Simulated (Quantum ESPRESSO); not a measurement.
# Monolayer ZrBr: surface electronic structure, part 10 of 10

Wanted: the bands by layer, the work function or ionisation potential, and valence spectra of monolayer ZrBr.

Quantum ESPRESSO 7.5; DFT, PBEsol, plane waves, ultrasoft GBRV pseudopotentials, scalar-relativistic (the session's first sound run).

So far, work function, upper face (eV): step 5 (planar potential and vacuum level) 3.56; step 9 (with spin–orbit coupling: planar potential) 3.55; step 12 (before relaxation: planar potential) 3.60.

## 14. Before relaxation: bands

The bands are solved at chosen points on the fixed potential, and their plane-wave coefficients give each state's share by layer.

The input, bands.in:

```
&control
  calculation = 'bands'
  prefix = 'pes'
  outdir = './tmp'
  pseudo_dir = './pp'
  verbosity = 'high'
/
&system
  ibrav = 0
  nat = 4
  ntyp = 2
  ecutwfc = 40.0
  ecutrho = 200.0
  occupations = 'smearing'
  nbnd = 27
  smearing = 'fd'
  degauss = 0.00367
/
&electrons
  conv_thr = 4e-09
  mixing_beta = 0.3
  electron_maxstep = 120
  mixing_mode = 'local-TF'
  diago_full_acc = .true.
/
ATOMIC_SPECIES
Br 79.9040 br_pbesol_v1.4.uspp.F.UPF
Zr 91.2240 zr_pbesol_v1.uspp.F.UPF
CELL_PARAMETERS angstrom
 3.531209002 -0.000000000 0.000000000
 1.753472493 3.065089106 0.000000000
 0.000000000 0.000000000 21.101229978
ATOMIC_POSITIONS crystal
Br 0.780086543 0.780086543 0.644570482
Zr 0.445987280 0.445987280 0.555279488
Zr 0.111575186 0.111575186 0.444720512
Br 0.777475923 0.777475923 0.355429518
K_POINTS crystal
46
 0.50000000 0.00000000 0.00000000 1
 0.45833333 0.00000000 0.00000000 1
 0.41666667 0.00000000 0.00000000 1
 0.37500000 0.00000000 0.00000000 1
 0.33333333 0.00000000 0.00000000 1
 0.29166667 0.00000000 0.00000000 1
 ! [... 38 more points ...]
 0.04545455 -0.04545455 0.00000000 1
 0.02272727 -0.02272727 0.00000000 1
```

Started as:

```console
> OMP_NUM_THREADS=1 mpirun -n 8 pw.x -nk 8 -in bands.in > bands.out
```

What it wrote:

```text
[banner, memory and clock lines left out]
Program PWSCF v.7.5 starts

          URL

     Atomic positions and unit cell read from directory:
     ./tmp/pes.save/

     G-vector sticks info

     bravais-lattice index     =            0
     lattice parameter (alat)  =       6.6730  a.u.
     unit-cell volume          =    1541.2422 (a.u.)^3
     number of atoms/cell      =            4
     number of atomic types    =            2
     number of electrons       =        38.00
     number of Kohn-Sham states=           27
     kinetic-energy cutoff     =      40.0000  Ry
     charge density cutoff     =     200.0000  Ry
     Exchange-correlation= SLA  PW   PSX  PSC
                           (   1   4  10   8   0   0   0)

     celldm(1)=   6.673018  celldm(2)=   0.000000  celldm(3)=   0.000000
     celldm(4)=   0.000000  celldm(5)=   0.000000  celldm(6)=   0.000000

     crystal axes: (cart. coord. in units of alat)
               a(1) = (   1.000000  -0.000000   0.000000 )
               a(2) = (   0.496564   0.868000   0.000000 )
               a(3) = (   0.000000   0.000000   5.975639 )

     reciprocal axes: (cart. coord. in units 2 pi/alat)
               b(1) = (  1.000000 -0.572079  0.000000 )
               b(2) = (  0.000000  1.152074 -0.000000 )
               b(3) = ( -0.000000  0.000000  0.167346 )

     PseudoPot. # 1 for Br read from file:
     ./pp/br_pbesol_v1.4.uspp.F.UPF
     Pseudo is Ultrasoft + core correction, Zval =  7.0
     Generated by new atomic code, or converted to UPF format
     Using radial grid of  879 points,  6 beta functions with:
                l(1) =   0
                l(2) =   0
                l(3) =   1
                l(4) =   1
                l(5) =   2
                l(6) =   2
     Q(r) pseudized with  8 coefficients,  rinner =    1.200   1.200   1.200
                                                       1.200   1.200

     PseudoPot. # 2 for Zr read from file:
     ./pp/zr_pbesol_v1.uspp.F.UPF
     Pseudo is Ultrasoft + core correction, Zval = 12.0
     Generated by new atomic code, or converted to UPF format
     Using radial grid of  887 points,  6 beta functions with:
                l(1) =   0
                l(2) =   0
                l(3) =   1
                l(4) =   1
                l(5) =   2
                l(6) =   2
     Q(r) pseudized with  6 coefficients,  rinner =    1.200   1.200   1.200
                                                       1.200   1.200

     atomic species   valence    mass     pseudopotential
     Br                7.00    79.90400     Br( 1.00)
     Zr               12.00    91.22400     Zr( 1.00)

     No symmetry found

                                    s                        frac. trans.

      isym =  1     identity

 cryst.   s( 1) = (     1          0          0      )
                  (     0          1          0      )
                  (     0          0          1      )

 cart.    s( 1) = (  1.0000000 -0.0000000  0.0000000 )
                  (  0.0000000  1.0000000  0.0000000 )
                  (  0.0000000  0.0000000  1.0000000 )

   Cartesian axes

     site n.     atom                  positions (alat units)
         1        Br     tau(   1) = (   1.1674497   0.6771151   3.8517205  )
         2        Zr     tau(   2) = (   0.6674487   0.3871169   3.3181497  )
         3        Zr     tau(   3) = (   0.1669794   0.0968473   2.6574892  )
         4        Br     tau(   4) = (   1.1635427   0.6748490   2.1239185  )

   Crystallographic axes

     site n.     atom                  positions (cryst. coord.)
         1        Br     tau(   1) = (  0.7800865  0.7800865  0.6445705  )
         2        Zr     tau(   2) = (  0.4459873  0.4459873  0.5552795  )
         3        Zr     tau(   3) = (  0.1115752  0.1115752  0.4447205  )
         4        Br     tau(   4) = (  0.7774759  0.7774759  0.3554295  )

     number of k points=    46  Fermi-Dirac smearing, width (Ry)=  0.0037
                       cart. coord. in units 2pi/alat
        k(    1) = (   0.5000000  -0.2860394   0.0000000), wk =   0.0434783
        k(    2) = (   0.4583333  -0.2622028   0.0000000), wk =   0.0434783
        k(    3) = (   0.4166667  -0.2383662   0.0000000), wk =   0.0434783
        k(    4) = (   0.3750000  -0.2145295   0.0000000), wk =   0.0434783
        k(    5) = (   0.3333333  -0.1906929   0.0000000), wk =   0.0434783
        k(    6) = (   0.2916667  -0.1668563   0.0000000), wk =   0.0434783
        k(    7) = (   0.2500000  -0.1430197   0.0000000), wk =   0.0434783
        k(    8) = (   0.2083333  -0.1191831   0.0000000), wk =   0.0434783
        k(    9) = (   0.1666667  -0.0953465   0.0000000), wk =   0.0434783
        k(   10) = (   0.1250000  -0.0715098   0.0000000), wk =   0.0434783
        k(   11) = (   0.0833333  -0.0476732   0.0000000), wk =   0.0434783
        k(   12) = (   0.0416667  -0.0238366   0.0000000), wk =   0.0434783
        k(   13) = (   0.0000000   0.0000000   0.0000000), wk =   0.0434783
        k(   14) = (   0.0416667   0.0241665   0.0000000), wk =   0.0434783
        k(   15) = (   0.0833333   0.0483329   0.0000000), wk =   0.0434783
        k(   16) = (   0.1250000   0.0724994   0.0000000), wk =   0.0434783
[...]
cryst. coord.
[...]
k(   39) = (   0.1818182  -0.1818182   0.0000000), wk =   0.0434783
        k(   40) = (   0.1590909  -0.1590909   0.0000000), wk =   0.0434783
        k(   41) = (   0.1363636  -0.1363636   0.0000000), wk =   0.0434783
        k(   42) = (   0.1136364  -0.1136364   0.0000000), wk =   0.0434783
        k(   43) = (   0.0909091  -0.0909091   0.0000000), wk =   0.0434783
        k(   44) = (   0.0681818  -0.0681818   0.0000000), wk =   0.0434783
        k(   45) = (   0.0454546  -0.0454546   0.0000000), wk =   0.0434783
        k(   46) = (   0.0227273  -0.0227273   0.0000000), wk =   0.0434783

     Dense  grid:    73305 G-vectors     FFT dimensions: (  32,  32, 180)

     Smooth grid:    52843 G-vectors     FFT dimensions: (  27,  27, 162)

     Dynamical RAM for                 wfc:       2.71 MB

     Dynamical RAM for     wfc (w. buffer):       2.71 MB

     Dynamical RAM for           str. fact:       2.24 MB

     Dynamical RAM for           local pot:       0.00 MB

     Dynamical RAM for          nlocal pot:       7.23 MB

     Dynamical RAM for                qrad:       2.27 MB

     Dynamical RAM for          rho,v,vnew:       7.57 MB

     Dynamical RAM for           G-vectors:       4.60 MB

     Dynamical RAM for          h,s,v(r/c):       0.13 MB

     Dynamical RAM for          <psi|beta>:       0.03 MB

     Dynamical RAM for                 psi:       5.43 MB

     Dynamical RAM for                hpsi:       5.43 MB

     Dynamical RAM for                spsi:       5.43 MB

     Dynamical RAM for      wfcinit/wfcrot:       5.44 MB

     Dynamical RAM for           addusdens:      27.26 MB

     The potential is recalculated from file :
     ./tmp/pes.save/charge-density

     negative rho (up, down):  1.273E-01 0.000E+00
     Starting wfcs are   34 randomized atomic wfcs

     Band Structure Calculation
     Davidson diagonalization with overlap

     Computing kpt #:     1  of     6 on this pool

     Computing kpt #:     2  of     6 on this pool

     Computing kpt #:     3  of     6 on this pool

     Computing kpt #:     4  of     6 on this pool

     Computing kpt #:     5  of     6 on this pool

     Computing kpt #:     6  of     6 on this pool

     ethr =  1.05E-11,  avg # of iterations = 71.6

     End of band structure calculation

          k = 0.5000-0.2860 0.0000 (  6598 PWs)   bands (ev):

   -47.0268 -46.9948 -25.3640 -25.3613 -25.0689 -25.0003 -24.9565 -24.8796
   -14.1782 -14.1718  -4.3206  -4.3187  -2.8304  -2.7919  -1.8611  -1.7714
     0.2783   1.2653   1.2686   2.5574   3.2542   5.4796   5.5396   5.5544
     5.6220   5.9932   6.1265

          k = 0.4583-0.2622 0.0000 (  6610 PWs)   bands (ev):

   -47.0283 -46.9942 -25.3643 -25.3546 -25.0672 -25.0067 -24.9485 -24.8789
   -14.1901 -14.1826  -4.2959  -4.2607  -2.8469  -2.7964  -1.8494  -1.7605
     0.2910   1.1577   1.3517   2.5703   3.2475   5.2118   5.3619   5.6428
     5.7346   5.8452   6.1079

          k = 0.4167-0.2384 0.0000 (  6578 PWs)   bands (ev):

   -47.0326 -46.9927 -25.3623 -25.3387 -25.0624 -25.0169 -24.9326 -24.8767
   -14.2240 -14.2147  -4.1901  -4.1219  -2.8884  -2.8196  -1.8150  -1.7284
     0.3253   1.0400   1.4064   2.6082   3.2259   4.8676   5.1194   5.2917
     5.5923   6.0697   6.0749

          k = 0.3750-0.2145 0.0000 (  6581 PWs)   bands (ev):

   -47.0386 -46.9911 -25.3602 -25.3144 -25.0546 -25.0222 -24.9163 -24.8733
   -14.2762 -14.2659  -4.0063  -3.9096  -2.9488  -2.8697  -1.7601  -1.6762
     0.3685   0.9371   1.4380   2.6695   3.1862   4.5303   4.8265   4.8558
     5.4471   6.0338   6.1962

          k = 0.3333-0.1907 0.0000 (  6570 PWs)   bands (ev):

   -47.0457 -46.9897 -25.3611 -25.2823 -25.0444 -25.0182 -24.9020 -24.8690
   -14.3420 -14.3320  -3.7519  -3.6349  -3.0304  -2.9435  -1.6884  -1.6062
     0.3991   0.8712   1.4664   2.7517   3.1247   4.2111   4.4852   4.5190
     5.2510   5.9899   6.1766

          k = 0.2917-0.1669 0.0000 (  6559 PWs)   bands (ev):

   -47.0533 -46.9888 -25.3667 -25.2442 -25.0323 -25.0037 -24.8911 -24.8640
[...]
5.0417   5.9341   6.0239

          k = 0.2500-0.1430 0.0000 (  6574 PWs)   bands (ev):

[...]
4.8397   5.7879   5.8681

          k = 0.2083-0.1192 0.0000 (  6594 PWs)   bands (ev):

[...]
4.6526   5.5286   5.7957

          k = 0.1667-0.0953 0.0000 (  6607 PWs)   bands (ev):

[...]
4.4829   5.3055   5.7234

          k = 0.1250-0.0715 0.0000 (  6607 PWs)   bands (ev):

[...]
4.3348   5.1820   5.6571

          k = 0.0833-0.0477 0.0000 (  6611 PWs)   bands (ev):

[...]
4.2170   5.1968   5.5307

          k = 0.0417-0.0238 0.0000 (  6611 PWs)   bands (ev):

[...]
4.1428   5.2687   5.3481

          k = 0.0000 0.0000 0.0000 (  6597 PWs)   bands (ev):

[...]
4.1226   5.1786   5.4858

          k = 0.0417 0.0242 0.0000 (  6617 PWs)   bands (ev):

[...]
4.1050   5.2657   5.3524

          k = 0.0833 0.0483 0.0000 (  6615 PWs)   bands (ev):

[...]
4.1838   5.1955   5.5344

          k = 0.1250 0.0725 0.0000 (  6603 PWs)   bands (ev):

[...]
4.3043   5.1828   5.6559

          k = 0.1667 0.0967 0.0000 (  6589 PWs)   bands (ev):

[...]
k = 0.2083 0.1208 0.0000 (  6590 PWs)   bands (ev):

[...]
k = 0.2500 0.1450 0.0000 (  6570 PWs)   bands (ev):

[...]
k = 0.2917 0.1692 0.0000 (  6554 PWs)   bands (ev):

[...]
k = 0.3333 0.1933 0.0000 (  6568 PWs)   bands (ev):

[...]
k = 0.3750 0.2175 0.0000 (  6586 PWs)   bands (ev):

[...]
k = 0.4167 0.2417 0.0000 (  6576 PWs)   bands (ev):

[...]
k = 0.4583 0.2658 0.0000 (  6600 PWs)   bands (ev):

[...]
k = 0.5000 0.2900 0.0000 (  6614 PWs)   bands (ev):

[...]
k = 0.4773-0.8229 0.0000 (  6606 PWs)   bands (ev):

[...]
k = 0.4545-0.7837 0.0000 (  6584 PWs)   bands (ev):

[...]
k = 0.4318-0.7445 0.0000 (  6572 PWs)   bands (ev):

[...]
k = 0.4091-0.7053 0.0000 (  6576 PWs)   bands (ev):

[...]
k = 0.1818-0.3135 0.0000 (  6585 PWs)   bands (ev):

[...]
5.3809   5.5842   6.3267

          k = 0.1591-0.2743 0.0000 (  6597 PWs)   bands (ev):

[...]
5.0569   5.5286   6.1442

          k = 0.1364-0.2351 0.0000 (  6603 PWs)   bands (ev):

[...]
4.7798   5.5125   5.9015

          k = 0.1136-0.1959 0.0000 (  6601 PWs)   bands (ev):

[...]
4.5694   5.5136   5.6357

          k = 0.0909-0.1567 0.0000 (  6605 PWs)   bands (ev):

[...]
4.4208   5.3961   5.5143

          k = 0.0682-0.1176 0.0000 (  6601 PWs)   bands (ev):

[...]
-14.7123 -14.6929  -3.7771  -3.4360  -1.7606  -1.6780  -1.2523  -1.1702
     0.2417   0.7518   2.2147   2.6469   3.2096   3.2534   3.3626   3.9816
     4.3088   5.2465   5.5008

          k = 0.0455-0.0784 0.0000 (  6615 PWs)   bands (ev):

   -47.0842 -46.9896 -25.4285 -25.0233 -24.9715 -24.9127 -24.8605 -24.8433
   -14.7536 -14.7304  -3.8747  -3.4942  -1.4264  -1.4187  -1.1914  -1.0987
     0.1712   0.7233   2.3903   2.6265   3.1674   3.2287   3.2766   4.0175
     4.2136   5.2367   5.4322

          k = 0.0227-0.0392 0.0000 (  6615 PWs)   bands (ev):

   -47.0864 -46.9898 -25.4344 -24.9902 -24.9658 -24.9310 -24.8480 -24.8415
   -14.7793 -14.7536  -3.9360  -3.5315  -1.2447  -1.1820  -1.1520  -1.0577
     0.1032   0.7016   2.5215   2.6236   3.1611   3.1809   3.2162   4.0592
     4.1464   5.2643   5.3503

     XML data file, pseudopotentials, collected wavefunctions

                                        0.00s GPU  (     393 calls)
```

Wall time 66 s (8 MPI ranks of Arm Neoverse N1, shared host); 8.8 min of CPU time.

A(k,E), total over k along the path and E. Zero: Fermi level.

Ten even steps from '0' (0.0 eV⁻¹) to '9' (7.1 eV⁻¹), each cell a mean:
```
143201222201243024125200220122
015122000021340000445300022100
001533455524500000010231012445
000143100143000000135447754210
222344777743222223420112255677
222222354321222221000000002245
000002100210000000000000000210
001220000012210000000000022000
541000000000124555545454410000
002322222222210000222222322222
222222222222222222000000022222
000000000000000000000000000000
000000000000000000000000000000
000025699541000000000000002579
445422301414544320000000043320
100003000030001134000002402200
431030000022023445855586123000
124741000026631110152422672100
003324333432410000038524302433
342000122100034234520120000022
200000000000001220000000000000
000000000000000000000000000000
```
Columns: k along the path (Å⁻¹) from 0 to 3.83 (not evenly spaced); rows upwards: E (eV) from -7.7 to 2.76.

Peaks of A(k,E) at the labelled points: for each region the eleven nearest the zero at most, each over 6 % of that point's highest, and the highest may be left out; weight and spread sum the levels within three half widths or 0.3 eV, so near peaks share levels. Peaks of the spectral function, the first 40 of 95 rows:

| point | weight on | E (eV) | A (1/eV) | weight near the peak | rms spread of levels (eV) |
| --- | --- | --- | --- | --- | --- |
| S | total | -6.8 | 12.73 | 2 | 0.001 |
| S | total | -5.3 | 11.06 | 2 | 0.019 |
| S | total | -4.34 | 7.984 | 2 | 0.045 |
| S | total | -4.26 | 7.992 | 2 | 0.045 |
| S | total | -2.2 | 6.379 | 1 | 0 |
| S | total | -1.22 | 12.65 | 2 | 0.002 |
| S | total | 0.08 | 6.375 | 1 | 0 |
| S | total | 0.78 | 6.267 | 1 | 0 |
| S | top | -6.8 | 6.045 | 0.95 | 0.001 |
| S | top | -5.3 | 4.897 | 0.884 | 0.019 |
| S | top | -4.34 | 3.838 | 0.963 | 0.045 |
| S | top | -4.26 | 3.842 | 0.963 | 0.045 |
| S | top | -2.2 | 1.029 | 0.161 | 0 |
| S | top | -1.22 | 1.569 | 0.248 | 0.002 |
| S | top | 0.08 | 1.506 | 0.237 | 0 |
| S | top | 0.78 | 1.198 | 0.191 | 0 |
| S | middle | -6.8 | 0.628 | 0.098 | 0.001 |
| S | middle | -5.3 | 1.286 | 0.232 | 0.019 |
| S | middle | -2.2 | 4.321 | 0.678 | 0 |
| S | middle | -1.22 | 9.512 | 1.505 | 0.002 |
| S | middle | 0.08 | 3.364 | 0.527 | 0 |
| S | middle | 0.78 | 3.87 | 0.618 | 0 |
| Γ | total | -6.44 | 6.468 | 1 | 0 |
| Γ | total | -6.02 | 6.365 | 1 | 0 |
| Γ | total | -3.64 | 14.16 | 4 | 0.055 |
| Γ | total | -3.56 | 14.08 | 4 | 0.055 |
| Γ | total | -2.42 | 6.25 | 1 | 0 |
| Γ | total | -1.78 | 6.247 | 1 | 0 |
| Γ | total | 0.12 | 10.2 | 2 | 0.026 |
| Γ | total | 0.68 | 17.28 | 3 | 0.016 |
| Γ | total | 1.62 | 10.67 | 2 | 0.023 |
| Γ | total | 2.7 | 6.547 | 1 | 0 |
| Γ | top | -6.44 | 2.265 | 0.349 | 0 |
| Γ | top | -6.02 | 2.644 | 0.416 | 0 |
| Γ | top | -3.64 | 6.56 | 1.862 | 0.055 |
| Γ | top | -3.56 | 6.57 | 1.862 | 0.055 |
| Γ | top | -2.42 | 1.099 | 0.173 | 0 |
| Γ | top | -1.78 | 1.149 | 0.183 | 0 |
| Γ | top | 0.12 | 1.375 | 0.267 | 0.026 |
| Γ | top | 0.68 | 3.418 | 0.59 | 0.016 |

Levels are drawn here with a half width of 0.05 eV, so heights of A(k,E) don't compare between steps with other widths.

## 15. Other settings: self-consistent run

Against step 4, at the same geometry, the solver changes.

This step: DFT, PBEsol, plane waves, ultrasoft GBRV pseudopotentials, scalar-relativistic; changed: diagonalization = "ppcg" (Quantum ESPRESSO 7.5).

Other settings are tried.

The input, scf.in:

```
&control
  calculation = 'scf'
  prefix = 'pes'
  outdir = './tmp'
  pseudo_dir = './pp'
  tprnfor = .true.
/
&system
  ibrav = 0
  nat = 4
  ntyp = 2
  ecutwfc = 40.0
  ecutrho = 200.0
  occupations = 'smearing'
  nbnd = 27
  smearing = 'fd'
  degauss = 0.00367
/
&electrons
  conv_thr = 4e-09
  mixing_beta = 0.3
  electron_maxstep = 120
  mixing_mode = 'local-TF'
  diagonalization = 'ppcg'
/
ATOMIC_SPECIES
Br 79.9040 br_pbesol_v1.4.uspp.F.UPF
Zr 91.2240 zr_pbesol_v1.uspp.F.UPF
CELL_PARAMETERS angstrom
 3.531209040 -0.000000000 0.000000000
 1.753471280 3.065089440 0.000000000
 0.000000000 0.000000000 21.101230440
ATOMIC_POSITIONS crystal
Br 0.779914840 0.779914960 0.641562650
Zr 0.445925430 0.445925420 0.554501670
Zr 0.111639530 0.111639470 0.445498360
Br 0.777645140 0.777645090 0.358437320
K_POINTS automatic
12 12 1 0 0 0
```

Started as:

```console
> OMP_NUM_THREADS=1 mpirun -n 8 pw.x -nk 8 -in scf.in > scf.out
```

What it wrote:

```text
[banner, memory and clock lines left out]
Program PWSCF v.7.5 starts

          URL

 %%%%%%%%%%%%%%%%%%%%%%%%%%%%%%%%%%%%%%%%%%%%%%%%%%%%%%%%%%%%%%%%%%%%%%%%%%%%%%
     Error in routine iosys (1):
     PPCG diagonalization not supported anymore (Dec. 2024)
 %%%%%%%%%%%%%%%%%%%%%%%%%%%%%%%%%%%%%%%%%%%%%%%%%%%%%%%%%%%%%%%%%%%%%%%%%%%%%%

     stopping ...
MPI_ABORT was invoked on rank 2 in communicator MPI_COMM_WORLD
  Errorcode: 1

NOTE: invoking MPI_ABORT causes Open MPI to kill all MPI processes.
You may or may not see output from other processes, depending on
exactly when Open MPI kills them.

"abort". This may have caused other processes in the application to be
terminated by signals sent by prterun (as reported here).
```

The job ended after 0.56 s (8 MPI ranks).

The run ended with an error.

## 16. Summary of results

```
work function                                                                 : 3.56 eV
Zr 4d centre of the filled part above −10 eV, from the plotted curve, layer 3 : -2.41 eV
```

What this shows: The Fermi level of monolayer ZrBr lies 3.56 eV below the vacuum. At 21.2 eV the valence spectrum has its highest listed peaks within 10.8 eV at 1.1 eV (Zr 4d), 1.6 eV (Zr 4d), 1.9 eV (Zr 4d), 4.5 eV (Br 4p) and 5.4 eV (Br 4p). At 1486.7 eV the valence spectrum has its highest listed peaks within 13 eV at 1.1 eV (Zr 4d), 1.9 eV (Zr 4d), 4.5 eV (Br 4p) and 5.4 eV (Br 4p), and the deeper Zr 4p line at 27.5 eV is higher still (without the spin–orbit splitting that a measurement shows). The shell named is the one with most of the intensity, cross sections included, not always the one with most states there. In the main run, from 1486.7 eV towards hard X-rays the Br 4s share grows by 9 points, as its cross section falls more slowly with photon energy than those of the shells it gains on. The structure comes from a computed Materials Project entry, not from a measurement. The in-plane lattice is the parent's, not this functional's own. Small or evenly spaced maxima in the DOS and spectra can be ripples of the k-mesh.

[Logs are printed without paths, hosts, clocks, repeated set-up lines and the standing remarks that a program may print on its own settings, such as how far it seeks lower states.]

[Hosts, paths, dates, database ids (printed as entryN), source tags and the programs' standing remarks are cut or masked in the printed files.]

[Maps of the electrostatic potential energy from the unnamed code leave out the sawtooth potential of an applied field or a dipole correction, so their vacuum need not be flat; work functions include it.]
